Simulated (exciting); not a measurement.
The Tl L₃ edge of atom 1 in TlF, space group Fmmm, with 2 F at 2.59 Å, 2 F at 2.75 Å and 2 F at 3.04 Å (distorted octahedral, site symmetry mmm), was computed at 2 levels: exchange and screened direct term (singlet BSE) and independent particles. Common settings: exciting, all-electron LAPW+lo, LDA, 4×4×4 shifted k points, 17 conduction bands, |G+q| up to 3 bohr⁻¹ (2 in the exchange term), full RPA screening with nempty = 39, Lorentzian half width 2.83 eV.

Energy from the Kohn–Sham onset, core level to the lowest empty state found on the meshes used; all runs on one relative scale:

```csv
E (eV),run 1,run 2
-12.0,0.07,0.09
-11.5,0.07,0.10
-11.0,0.07,0.10
-10.5,0.08,0.11
-10.0,0.08,0.11
-9.5,0.08,0.12
-9.0,0.09,0.12
-8.5,0.09,0.13
-8.0,0.10,0.14
-7.5,0.10,0.15
-7.0,0.11,0.16
-6.5,0.11,0.17
-6.0,0.12,0.18
-5.5,0.13,0.19
-5.0,0.14,0.21
-4.5,0.15,0.22
-4.0,0.16,0.24
-3.5,0.17,0.27
-3.0,0.18,0.29
-2.5,0.19,0.32
-2.0,0.21,0.36
-1.5,0.23,0.40
-1.0,0.25,0.45
-0.5,0.28,0.50
0.0,0.31,0.56
0.5,0.34,0.63
1.0,0.37,0.70
1.5,0.41,0.77
2.0,0.45,0.84
2.5,0.49,0.92
3.0,0.53,0.99
3.5,0.58,1.07
4.0,0.62,1.16
4.5,0.67,1.25
5.0,0.72,1.35
5.5,0.77,1.47
6.0,0.83,1.60
6.5,0.90,1.74
7.0,0.98,1.90
7.5,1.08,2.07
8.0,1.19,2.22
8.5,1.31,2.37
9.0,1.44,2.50
9.5,1.57,2.60
10.0,1.71,2.67
10.5,1.85,2.71
11.0,1.98,2.72
11.5,2.10,2.69
12.0,2.20,2.63
12.5,2.29,2.56
13.0,2.34,2.48
13.5,2.38,2.39
14.0,2.39,2.31
14.5,2.39,2.23
15.0,2.38,2.15
15.5,2.36,2.08
16.0,2.34,2.02
16.5,2.30,1.97
17.0,2.26,1.94
17.5,2.23,1.92
18.0,2.21,1.92
18.5,2.20,1.93
19.0,2.21,1.95
19.5,2.25,1.97
20.0,2.30,1.97
20.5,2.36,1.95
```

The database entry behind the starting cell is an old determination (1935), so it need not match the best structure at ambient conditions.

Q: Which run is which, and why?

Run 1: independent particles; highest local maximum in the window at 14.3 eV. Run 2: exchange and screened direct term (singlet BSE); highest local maximum in the window at 10.7 eV. The attractive direct term pulls weight down: the curves pass 0.41 at 1.5 and -1.4 eV in the order of the runs. Fine structure above the first lines is partly noise of the 64-point mesh.

Measured cost of this study's runs, whether or not they are used above (exciting, LDA, LAPW, TlF, 2 atoms, k-mesh 4×4×4), on shared hosts:

| run | empty bands | hardware | runs | wall time |
| --- | --- | --- | --- | --- |
| SCF | – | 2 MPI ranks of Intel Xeon at 2.50GHz (Skylake/Cascade Lake) | 2 | 54 to 56 s each |
| core-level BSE | 17 | 2 MPI ranks of Intel Xeon at 2.50GHz (Skylake/Cascade Lake) | 1 | 37 min |
| independent-particle core spectrum, from stored matrix elements | 17 | 2 threads of Intel Xeon at 2.50GHz (Skylake/Cascade Lake) | 1 | 6 s |

Each time is that of one step. Some steps read the files of earlier runs, which need not all be listed here.

[Banner, clock and machine lines of the logs are left out without a mark of their own.]

[Logs are printed without paths, hosts, clocks, repeated set-up lines and the standing remarks that a program may print on its own settings, such as how far it seeks lower states.]

[Hosts, paths, dates, database ids (printed as entryN), source tags and the programs' standing remarks are cut or masked in the printed files.]
